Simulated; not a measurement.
## N_i (void) (+1) in a 128-atom cell of C (Fd-3m)

Wanted: the geometry of N_i (void) at charge +1 in C (Fd-3m), and the states that it brings. We take a cell of 128 host atoms with 1 N put in.

Program: an electronic-structure code. Level of theory: plane-wave PAW DFT, PBEsol; relaxation and single points of a defect supercell at fixed charge in a uniform background. Results are calculated unless marked as measured.

## Step 1: Starting point

The cell holds 129 atoms: 128 C and 1 N. Its edges and angles: a = 10.052 Å, b = 10.052 Å, c = 10.052 Å, α = 60.0°, β = 60.0°, γ = 60.0°. It derives from C (space group Fd-3m). Nearest the centre at fractional (0.188, 0.688, 0.688): N129 at 0.00 Å, C61 at 1.54 Å, C55 at 1.54 Å, C31 at 1.54 Å, C63 at 1.54 Å, C54 at 1.78 Å, C56 at 1.78 Å, C62 at 1.78 Å. The cell carries charge +1.

Screening for the image-charge correction: ε∞ = 5.87, ε0 = 5.87, from a response run on this crystal (DFPT, PBEsol) at that run's own cell.

The cell's shortest repeat is 10.1 Å.

## Step 2: Geometry, PBEsol

Random displacements of about 0.05 Å break the site symmetry at the start, so that the relaxation can reach a distorted minimum if there is one. Forces are taken at one point at (¼, ¼, ¼). The cell holds 1 electron fewer than the neutral one, with a uniform background that keeps it neutral on the whole.

qp1.relax/input.yaml reads:

```yaml
crystal:
  lattice:
    - [0.0, 1.77688093, 1.77688093]
    - [1.77688093, 0.0, 1.77688093]
    - [1.77688093, 1.77688093, 0.0]
  atoms:
    - { symbol: C, position: [0.0, 0.0, 0.0] }
    - { symbol: C, position: [0.25, 0.25, 0.25] }
  supercell: [4, 4, 4]
  defects:
    - { interstitial: { symbol: "N", position: [0.1875, 0.6875, 0.6875] } }
total_charge: 1
basis:
  ecutwfc: 420
  xc_grid: 2
hamiltonian:
  xc: pbesol
  pseudopotentials: { kind: paw, paw: { folder: soft_1 }, xc_functional: pbe }
kpoints:
  mp_grid: { grid: [1, 1, 1], shift: [0.25, 0.25, 0.25] }
scf:
  occupations: { method: fixed }
  max_iter: 100
output:
  forces: true
  charged_corrections: { epsilon: 5.87, static_epsilon: 5.87 }
relax:
  f_tol: 0.02
  max_steps: 80
  random_displacement: { amplitude: 0.05, seed: 8238 }
checkpoint:
  write: "../qp1.relax.run"
  compress: false
  write_wavefunctions: true
  write_every: 100000
```

Run with:

```
$ dft run input.yaml --threads 4 --pin off --max-ram 7536MiB --backend cpu --events-out ev --progress --plain --runs-dir out
```

Numbers of over 12 decimals in the logs are rounded to 6 here.

Output:

```text
[... repeated set-up lines and file paths are left out, and long positions are rounded to six places ...]
Engine: dft, aarch64-unknown-linux-gnu
Pseudopotentials: kind: paw
Pseudopotential: C, paw, valence charge 4, recommended cutoff 420 eV (normal), soft_1/C.paw
Pseudopotential: N, paw, valence charge 5, recommended cutoff 420 eV (normal), soft_1/N.paw
Functional definition: PBEsol
  exchange = pbesol_x
  correlation = pbesol_c
Crystal: 129 atoms, lattice volume = 718.100 Å³
Basis set: ecut = 420 eV, 14163 PW (Γ), exchange–correlation on 144×144×144 points (8 copies of the dense FFT grid, shifted against one another)
Bands: 387, of which v1, the nominal top of the filled ones, is band 258 counted from 1 (257 counted from 0)
Symmetry: 1 space group operations
k-points: 1
Non-local potential: C, projectors of the file, l = 0: 2, l = 1: 2, l = 2: 1
Non-local potential: N, projectors of the file, l = 0: 2, l = 1: 2, l = 2: 1
PAW form: soft (Blöchl's): semilocal exchange-correlation on the pseudo side does not see the compensation charge
PAW frozen core: C, regenerated for the run's functional, and the local potential with it (the file was generated under x = pbe(κ = 0.804, μ = 0.219515), c = pbe(β = 0.066725))
PAW frozen core: N, regenerated for the run's functional, and the local potential with it (the file was generated under x = pbe(κ = 0.804, μ = 0.219515), c = pbe(β = 0.066725))
PAW one-centre angular grid: C, 110 points (default); XC on 64 Gauss nodes
PAW one-centre angular grid: N, 110 points (default); XC on 64 Gauss nodes
Initial density: superposition of atomic densities (chi_scale 0.1, normalization cell, long waves kept (reshape's long-wave potential 0.20 eV rms))
Initial wavefunctions: pseudopotential atomic-orbital guess
Functional: x = pbesol(κ = 0.804, μ = 0.123457), c = pbesol(β = 0.046)
SCF iter   1: F=—  HF=-31973.938365 eV  |F-HF|=—  |Δ(HF+E_count)|=         —  Δρ=1.42e-1  dr2=1.09e2  ethr=3.10e-3  ⟨swp⟩=5.0  Hψ=1308  notcnv=0  defer=127
preconditioner: auto → Resta (q_TF=auto, 2.582 Å⁻¹)  ε∞=4.3  [insulator: Δε(μ)=0.103 eV  Ē_g=17.224 eV  n_scr=180 (ndim 8)  ℏωp=31.5 eV  f_vac=0.000  ε∞_Penn≈4.3]
SCF iter   2: F=—  HF=-31945.193645 eV  |F-HF|=—  |Δ(HF+E_count)|=    2.87e1  Δρ=7.89e-2  dr2=3.13e1  ethr=3.10e-3  ⟨swp⟩=3.0  Hψ=658  notcnv=0  defer=127
SCF iter   3: F=—  HF=-31935.245026 eV  |F-HF|=—  |Δ(HF+E_count)|=    9.95e0  Δρ=4.16e-2  dr2=8.22e0  ethr=3.10e-3  ⟨swp⟩=5.0  Hψ=666  notcnv=0  defer=127
SCF iter   4: F=—  HF=-31933.493462 eV  |F-HF|=—  |Δ(HF+E_count)|=    1.75e0  Δρ=2.08e-2  dr2=1.04e0  ethr=1.59e-3  ⟨swp⟩=3.0  Hψ=658  notcnv=0  defer=127
SCF iter   5: F=—  HF=-31933.678197 eV  |F-HF|=—  |Δ(HF+E_count)|=   1.85e-1  Δρ=2.29e-2  dr2=1.58e0  ethr=2.01e-4  ⟨swp⟩=3.0  Hψ=657  notcnv=0  defer=127
SCF iter   6: F=—  HF=-31933.542300 eV  |F-HF|=—  |Δ(HF+E_count)|=   1.36e-1  Δρ=1.75e-2  dr2=7.48e-1  ethr=2.01e-4  ⟨swp⟩=3.0  Hψ=282  notcnv=0  defer=127
SCF iter   7: F=—  HF=-31933.461998 eV  |F-HF|=—  |Δ(HF+E_count)|=   8.03e-2  Δρ=1.04e-2  dr2=2.71e-1  ethr=1.45e-4  ⟨swp⟩=2.0  Hψ=268  notcnv=0  defer=126
SCF iter   8: F=—  HF=-31933.445466 eV  |F-HF|=—  |Δ(HF+E_count)|=   1.65e-2  Δρ=6.69e-3  dr2=1.31e-1  ethr=5.25e-5  ⟨swp⟩=2.0  Hψ=525  notcnv=0  defer=127
SCF iter   9: F=—  HF=-31933.440035 eV  |F-HF|=—  |Δ(HF+E_count)|=   5.43e-3  Δρ=3.23e-3  dr2=3.16e-2  ethr=2.54e-5  ⟨swp⟩=2.0  Hψ=268  notcnv=0  defer=127
SCF iter  10: F=—  HF=-31933.439033 eV  |F-HF|=—  |Δ(HF+E_count)|=   1.00e-3  Δρ=3.55e-3  dr2=3.37e-2  ethr=6.13e-6  ⟨swp⟩=2.0  Hψ=268  notcnv=0  defer=127
SCF iter  11: F=—  HF=-31933.438570 eV  |F-HF|=—  |Δ(HF+E_count)|=   4.63e-4  Δρ=3.61e-3  dr2=3.40e-2  ethr=6.13e-6  ⟨swp⟩=1.0  Hψ=265  notcnv=0  defer=122
SCF iter  12: F=—  HF=-31933.438028 eV  |F-HF|=—  |Δ(HF+E_count)|=   5.42e-4  Δρ=2.69e-3  dr2=1.79e-2  ethr=6.13e-6  ⟨swp⟩=2.0  Hψ=266  notcnv=0  defer=122
SCF iter  13: F=—  HF=-31933.437597 eV  |F-HF|=—  |Δ(HF+E_count)|=   4.30e-4  Δρ=2.07e-3  dr2=1.15e-2  ethr=3.47e-6  ⟨swp⟩=2.0  Hψ=268  notcnv=0  defer=122
SCF iter  14: F=—  HF=-31933.437355 eV  |F-HF|=—  |Δ(HF+E_count)|=   2.43e-4  Δρ=1.24e-3  dr2=3.95e-3  ethr=2.23e-6  ⟨swp⟩=2.0  Hψ=266  notcnv=0  defer=122
SCF iter  15: F=—  HF=-31933.436598 eV  |F-HF|=—  |Δ(HF+E_count)|=   7.57e-4  Δρ=3.25e-4  dr2=2.41e-4  ethr=7.66e-7  ⟨swp⟩=1.0  Hψ=387  notcnv=0  defer=122
SCF iter  16: F=—  HF=-31933.436588 eV  |F-HF|=—  |Δ(HF+E_count)|=   9.54e-6  Δρ=7.81e-5  dr2=1.73e-5  ethr=4.67e-8  ⟨swp⟩=2.0  Hψ=523  notcnv=0  defer=122
SCF iter  17: F=-31933.436586 eV  HF=-31933.436588 eV  |F-HF|=2.03e-6  |Δ(HF+E_count)|=   5.14e-7  Δρ=3.88e-5  dr2=3.57e-6  ethr=1.94e-9  ⟨swp⟩=4.0  Hψ=908  notcnv=0
SCF 1 converged in 17 iterations: F = -31933.436586 eV  dr2 = 3.57e-6
  greatest PAW one-centre occupation: 0.912 electrons in one spin orbital (limit 2), on the N atom at site 128 (counted from 0), in its partial waves of l = 0
relax step   1: F+E_penalty+E_count = -31933.43658592 eV  Δ(F+E_penalty+E_count) = +0.000e0 eV  max|allowed force component| = 7.272e0 eV/Å  Δτ_max = 0.0000 Å  (17 SCF iters, dr2 threshold 1.00e-5 eV, accepted)
[... the SCF cycles and remarks between the steps are left out from here to the last step ...]
relax step   2: F+E_penalty+E_count = -31940.68908301 eV  Δ(F+E_penalty+E_count) = -7.252e0 eV  max|allowed force component| = 3.768e0 eV/Å  Δτ_max = 0.0917 Å  (10 SCF iters, dr2 threshold 1.00e-4 eV, accepted)
relax step   3: F+E_penalty+E_count = -31943.63326375 eV  Δ(F+E_penalty+E_count) = -2.944e0 eV  max|allowed force component| = 6.136e0 eV/Å  Δτ_max = 0.2000 Å  (6 SCF iters, dr2 threshold 1.00e-4 eV, accepted)
relax step   4: F+E_penalty+E_count = -31945.01650697 eV  Δ(F+E_penalty+E_count) = -1.383e0 eV  max|allowed force component| = 5.032e0 eV/Å  Δτ_max = 0.1964 Å  (6 SCF iters, dr2 threshold 1.00e-4 eV, accepted)
relax step   5: F+E_penalty+E_count = -31946.99606295 eV  Δ(F+E_penalty+E_count) = -1.980e0 eV  max|allowed force component| = 4.838e0 eV/Å  Δτ_max = 0.1947 Å  (6 SCF iters, dr2 threshold 1.00e-4 eV, accepted)
relax step   6: F+E_penalty+E_count = -31949.39785677 eV  Δ(F+E_penalty+E_count) = -2.402e0 eV  max|allowed force component| = 3.666e0 eV/Å  Δτ_max = 0.1938 Å  (6 SCF iters, dr2 threshold 1.00e-4 eV, accepted)
relax step   7: F+E_penalty+E_count = -31951.92090758 eV  Δ(F+E_penalty+E_count) = -2.523e0 eV  max|allowed force component| = 3.069e0 eV/Å  Δτ_max = 0.2000 Å  (6 SCF iters, dr2 threshold 1.00e-4 eV, accepted)
relax step   8: F+E_penalty+E_count = -31952.54696953 eV  Δ(F+E_penalty+E_count) = -6.261e-1 eV  max|allowed force component| = 1.484e0 eV/Å  Δτ_max = 0.2000 Å  (6 SCF iters, dr2 threshold 1.00e-4 eV, accepted)
relax step   9: F+E_penalty+E_count = -31952.21297709 eV  Δ(F+E_penalty+E_count) = +3.340e-1 eV  max|allowed force component| = 4.811e0 eV/Å  Δτ_max = 0.1142 Å  (6 SCF iters, dr2 threshold 1.00e-4 eV, rejected (line search))
relax step  10: F+E_penalty+E_count = -31952.64969248 eV  Δ(F+E_penalty+E_count) = -1.027e-1 eV  max|allowed force component| = 1.499e0 eV/Å  Δτ_max = 0.0554 Å  (8 SCF iters, accepted)
relax step  11: F+E_penalty+E_count = -31952.68198736 eV  Δ(F+E_penalty+E_count) = -3.229e-2 eV  max|allowed force component| = 4.500e-1 eV/Å  Δτ_max = 0.0526 Å  (5 SCF iters, dr2 threshold 1.00e-4 eV, accepted)
relax step  12: F+E_penalty+E_count = -31952.64536729 eV  Δ(F+E_penalty+E_count) = +3.662e-2 eV  max|allowed force component| = 9.318e-1 eV/Å  Δτ_max = 0.0532 Å  (5 SCF iters, dr2 threshold 1.83e-5 eV, rejected (line search))
relax step  13: F+E_penalty+E_count = -31952.69004924 eV  Δ(F+E_penalty+E_count) = -8.062e-3 eV  max|allowed force component| = 8.429e-2 eV/Å  Δτ_max = 0.0138 Å  (7 SCF iters, accepted)
relax step  14: F+E_penalty+E_count = -31952.69037321 eV  Δ(F+E_penalty+E_count) = -3.240e-4 eV  max|allowed force component| = 3.423e-2 eV/Å  Δτ_max = 0.0015 Å  (5 SCF iters, dr2 threshold 4.44e-7 eV, accepted)
relax step  15: F+E_penalty+E_count = -31952.69051219 eV  Δ(F+E_penalty+E_count) = -1.390e-4 eV  max|allowed force component| = 2.728e-2 eV/Å  Δτ_max = 0.0018 Å  (5 SCF iters, accepted)
SCF iter   1: F=—  HF=-31952.691426 eV  |F-HF|=—  |Δ(HF+E_count)|=         —  Δρ=2.63e-4  dr2=3.02e-4  ethr=5.10e-7  ⟨swp⟩=5.0  Hψ=734  notcnv=0  defer=127
SCF iter   2: F=—  HF=-31952.691341 eV  |F-HF|=—  |Δ(HF+E_count)|=   8.49e-5  Δρ=1.20e-4  dr2=4.61e-5  ethr=5.86e-8  ⟨swp⟩=2.0  Hψ=653  notcnv=0  defer=121
SCF iter   3: F=—  HF=-31952.690616 eV  |F-HF|=—  |Δ(HF+E_count)|=   7.25e-4  Δρ=3.96e-5  dr2=6.67e-6  ethr=8.94e-9  ⟨swp⟩=3.0  Hψ=525  notcnv=0  defer=121
SCF iter   4: F=—  HF=-31952.690614 eV  |F-HF|=—  |Δ(HF+E_count)|=   1.43e-6  Δρ=9.85e-6  dr2=2.87e-7  ethr=1.29e-9  ⟨swp⟩=2.0  Hψ=524  notcnv=0  defer=121
SCF iter   5: F=-31952.690614 eV  HF=-31952.690614 eV  |F-HF|=1.11e-8  |Δ(HF+E_count)|=   2.94e-8  Δρ=2.32e-6  dr2=2.74e-8  ethr=1.94e-11  ⟨swp⟩=4.0  Hψ=1012  notcnv=0
SCF 16 converged in 5 iterations: F = -31952.690614 eV  dr2 = 2.74e-8
relax step  16: F+E_penalty+E_count = -31952.69061445 eV  Δ(F+E_penalty+E_count) = -1.023e-4 eV  max|allowed force component| = 1.501e-2 eV/Å  Δτ_max = 0.0034 Å  (5 SCF iters, accepted)
NSCF: frozen V_eff on 1 k-points
the band table was solved once a step of the walk had ended and its energy, with any forces and stress, was formed, with the checks that follow a solve (1832 applications of the Hamiltonian). They found nothing against the state; [...]
SCF converged after 5 iterations
Free energy (F): -31952.690614 eV
Harris-Foulkes:  -31952.690614 eV  (|F-HF|=1.11e-8)
Internal energy: -31952.690614 eV  (E = F + TS)
E sigma→0 (E₀):  -31952.690614 eV
Fermi energy:    13.537243 eV
--- Per-component energies (eV) ---
  E_band       = 2331.895779
  E_kinetic    = 11680.817764
  E_local      = -7182.378154  (includes V_loc(G=0)·N_el)
  E_nonlocal   = 2979.278072
  E_hartree    = 1738.619786
  E_xc         = -6130.705646
  E_vxc        = -7597.199082  (∫ρ·V_xc dr)
  E_paw        = -12426.269218  (= ΣΔE_a)
  E_vpaw       = -1025.865118  (= ΣTr[D̂ρ^β])
  E_aug_tail   = 0.003582  (compensation charges beyond the density's cutoff)
  E_ewald      = -22614.785762
  E_core_change = 2.728961  (= ΣΔE_core)
  E_smearing   = -0.000000  (= −TS)
  E_closure    = -0.000000  (closes the sum)
  E_deformation_potential = 21.960892  (in the stress; not in F)
  Σ components = -31952.690614   (vs F -31952.690614, Δ=0.00e0)
--- Forces (eV/Å), atoms counted from 1 ---
  atom   1  C      0.00101113     0.00037770     0.00077636
  atom   2  C      0.00001350     0.00021843    -0.00132211
  [... 27 atoms left out ...]
  atom  30  C      0.01501177    -0.00248422     0.00702269
  atom  31  C      0.00097902     0.00358738     0.00054039
  atom  32  C     -0.00149502    -0.00177849     0.00057225
  [... 21 atoms left out ...]
  atom  54  C      0.00229490     0.00051207     0.00034183
  atom  55  C      0.00027627    -0.00032658     0.00009553
  atom  56  C      0.00064419     0.00049099     0.00076072
  [... 4 atoms left out ...]
  atom  61  C     -0.00055574     0.00316380     0.00463849
  atom  62  C      0.00029003    -0.00058348    -0.00229094
  atom  63  C     -0.00187025     0.00015541    -0.00065971
  [... 65 atoms left out ...]
  atom 129  N     -0.00937265    -0.00738126    -0.00256798
  max |Σ_I F_I| component: 5.65e-5 eV/Å
--- Charged-cell corrections in eV (Makov–Payne, q = +1.000 e, ε = 5.870) ---
  F (periodic)     = -31952.690614  (uncorrected; the corrections below are reported, never added to it)
  E_corr1          = +0.395605  (monopole, q²α_M/2εL)
  F Makov-Payne    = -31952.295010  (F + E_corr1; no measured alignment; for a localised charge, not one spread in a band: unchecked)
  no potential alignment in this run, which stands beside a crystal: run the host's input off dft write-host-input, and read the two finished runs by dft place-levels (neither reads a slab, a wire or a sheet, whose cell leaves a vacuum)
--- Band table (eV) ---
  k-point 0: bands = ["-9.3149", "-7.7528", "-7.0549", "-6.6806", [... 379 left out ...] "24.5343", "24.5512", "24.5971", "24.6196"]
--- Relaxed structure (16 steps of the walk, 14 accepted, 0 SCFs on fresh bases) ---
  F+E_penalty+E_count = -31952.69061445 eV   max|allowed force component| = 1.501e-2 eV/Å
  atoms:
    - { symbol: C, position: [0.000163, -0.000764, -0.000380] }
    - { symbol: C, position: [0.062205, 0.063844, 0.059908] }
    [... 27 atoms left out ...]
    - { symbol: C, position: [0.020864, 0.852940, 0.521876] }
    - { symbol: C, position: [0.010822, 0.730666, 0.772303] }
    - { symbol: C, position: [0.065652, 0.807404, 0.823938] }
    [... 21 atoms left out ...]
    - { symbol: C, position: [0.322537, 0.553483, 0.566793] }
    - { symbol: C, position: [0.254737, 0.493038, 0.755854] }
    - { symbol: C, position: [0.315876, 0.558629, 0.817032] }
    [... 4 atoms left out ...]
    - { symbol: C, position: [0.271208, 0.736325, 0.512093] }
    - { symbol: C, position: [0.324289, 0.808652, 0.566724] }
    - { symbol: C, position: [0.254896, 0.746212, 0.755955] }
    [... 65 atoms left out ...]
    - { symbol: N, position: [0.109513, 0.766395, 0.610876] }
```

Run time: 4.4 min. Hardware: 4 threads of Arm Neoverse V1, shared host; peak memory 1.9 GiB; 16 min of CPU time.

Step by step:

```tsv
step	energy less that of the first step (eV)	largest force component (eV/Å)
1	0.0000	7.2716
2	-7.2525	3.7684
3	-10.1967	6.1364
4	-11.5799	5.0322
5	-13.5595	4.8375
6	-15.9613	3.6664
7	-18.4843	3.0689
8	-19.1104	1.4845
9	-18.7764	4.8107
10	-19.2131	1.4987
11	-19.2454	0.4500
12	-19.2088	0.9318
13	-19.2535	0.0843
14	-19.2538	0.0342
15	-19.2539	0.0273
16	-19.2540	0.0150
```

Relaxation steps 9, 12 were tried and not accepted.

The atoms that moved most (Å, from the sites as typed, ahead of the random displacement, the mean shift of all atoms taken out):

```tsv
atom	dx	dy	dz	length
N129	0.012	-1.102	0.011	1.102
C30	-0.005	-0.587	-0.004	0.587
C61	-0.015	0.234	0.058	0.242
C31	0.017	0.233	-0.056	0.240
C5	0.013	-0.185	0.064	0.196
C29	-0.015	-0.177	-0.073	0.192
C62	-0.001	0.111	0.061	0.127
C24	0.001	0.110	-0.057	0.124
```

The largest force component ends at 0.0150 eV/Å, within the tolerance of 0.02 eV/Å. The energy fell by 19.25 eV, counted from the randomly displaced start.

Neighbours of N129 at the end:

```tsv
atom	distance (Å)
C30	1.263
C31	1.382
C61	1.383
C32	2.170
C5	2.176
C54	2.186
C62	2.193
C29	2.194
C24	2.207
```

Among the bonds that opened: C30–C61 1.54 to 2.15 Å; C30–C31 1.54 to 2.15 Å.

Among the atoms that came to bonding distance: C30–N129 1.26 Å (from 1.78).

[end of part 1 of 2]

[Logs are printed without paths, hosts, clocks, repeated set-up lines and the standing remarks that a program may print on its own settings, such as how far it seeks lower states.]

[Hosts, paths, dates, database ids (printed as entryN), source tags and the programs' standing remarks are cut or masked in the printed files.]

[A defect's name tells the site on which it was built; relaxed atoms can leave that site.]

[For some hosts the program warned that the k-mesh of the response run may be too coarse for force constants and the static dielectric constant; such warnings are not shown here.]
